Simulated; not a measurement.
Consider HfSiO4 (Hafnon).

```xyz
12
Lattice="-3.2862 3.2862 2.9816 3.2862 -3.2862 2.9816 3.2862 3.2862 -2.9816" Properties=species:S:1:pos:R:3 pbc="T T T"
Hf    0.0000    3.2862    1.4908
Hf    0.0000    0.0000    0.0000
Si    3.2862    0.0000    1.4908
Si    0.0000    0.0000    2.9816
O     3.2862    2.0736   -1.0746
O     4.4989    0.0000    0.4162
O     0.0000    1.2126    1.9070
O     2.0736    0.0000    0.4162
O     3.2862    1.2126    2.5654
O     1.2126    0.0000    4.0562
O     3.2863   -1.2126    2.5654
O     2.0736    3.2862    1.0746
```

The cell and positions come from the Crystallography Open Database and are kept as given unless a step says otherwise. Spin-orbit coupling is left out unless a run names it.

Gaps computed with an electronic-structure code without a self-energy: LDA 5.27 eV, PBE 5.45 eV, PBE+SOC 5.45 eV, r2SCAN 6.02 eV and HSE06 7.27 eV. The mean ε∞ by PBE perturbation theory is 3.93.

Estimate the G0W0@PBE gap with 4×4×4 mesh, 706 empty bands, screening to 180 eV, PAW set soft_1 files.

About 7.54 eV: on its mesh the run moves the gap from 5.47 eV by +2.08 eV, and the mesh misses the edges by 0.02 eV. Among the scalar-relativistic levels given, HSE06 is nearest (−0.27 eV). One-shot corrections scale roughly with one over ε∞, here 0.25. Bands and cutoff are finite, so the gap is not at the basis limit. The miss can reach some tenths of an eV and take either sign; the mesh is an error of its own. The many-body steps are scalar-relativistic: spin-orbit coupling is not in them.

Wall times in the study that this comes from, which may hold more runs than are used here (HfSiO4, 12 atoms), all on 1 × NVIDIA H100 80GB HBM3 (shared by up to 3 runs) with 4 threads of AMD EPYC 7R13 (Zen 3), shared host:

| run | level | k-mesh | cutoff | empty bands | screening cutoff | frequencies | runs | wall time |
| --- | --- | --- | --- | --- | --- | --- | --- | --- |
| SCF and bands | PBE | 6×6×6 | 420 eV | – | – | – | 1 | 8.8 s |
| G0W0 | PBE | 2×2×2 to 4×4×4 | 420 eV to 1240 eV | 116 to 706 | 54 eV to 180 eV | contour deformation; plasmon pole | 7 | 10 to 50 s each |
| SCF and bands | HSE06 | 4×4×4 | 420 eV | – | – | – | 1 | 31 s |
| SCF and bands | r2SCAN | 6×6×6 | 500 eV | – | – | – | 1 | 7.1 s |
| SCF and bands | PBE, spin-orbit | 6×6×6 | 420 eV | – | – | – | 1 | 16 s |
| G0W0 | HSE06 | 4×4×4 | 420 eV | 328 | 108 eV | contour deformation | 1 | 55 s |
| SCF and optical response | PBE | 6×6×6 | 420 eV | – | – | – | 1 | 29 s |
| dielectric response | PBE | 6×6×6 | 420 eV | – | – | – | 1 | 51 s |
| G0W0 | r2SCANh | 4×4×4 | 500 eV | 292 | 100 eV | contour deformation | 1 | 64 s |
| G0W0 (altered settings) | PBE | 1×1×1 | 420 eV | 135 | 60 eV | contour deformation | 1 | 9.1 s |
| SCF and bands | PBE0 | 4×4×4 | 420 eV | – | – | – | 1 | 45 s |
| SCF and bands | LDA | 6×6×6 | 420 eV | – | – | – | 1 | 8.6 s |
| G0W0 | PBE0 | 4×4×4 | 420 eV | 328 | 108 eV | contour deformation | 1 | 69 s |
| SCF and bands | dielectric-dependent PBE0 | 4×4×4 | 420 eV | – | – | – | 1 | 70 s |

[Paths, hosts, dates, memory and timing lines, banners, echoed tables and standing remarks are left out of the program output.]

[Logs are printed without paths, hosts, clocks, repeated set-up lines and the standing remarks that a program may print on its own settings, such as how far it seeks lower states.]

[Runs of the session that timed out or met a known fault of the program may be left out.]

[Cells called generated may have been cut or substituted from an entry of the Crystallography Open Database or the Materials Project.]

[Hosts, paths, dates, database ids (printed as entryN), source tags and the programs' standing remarks are cut or masked in the printed files.]
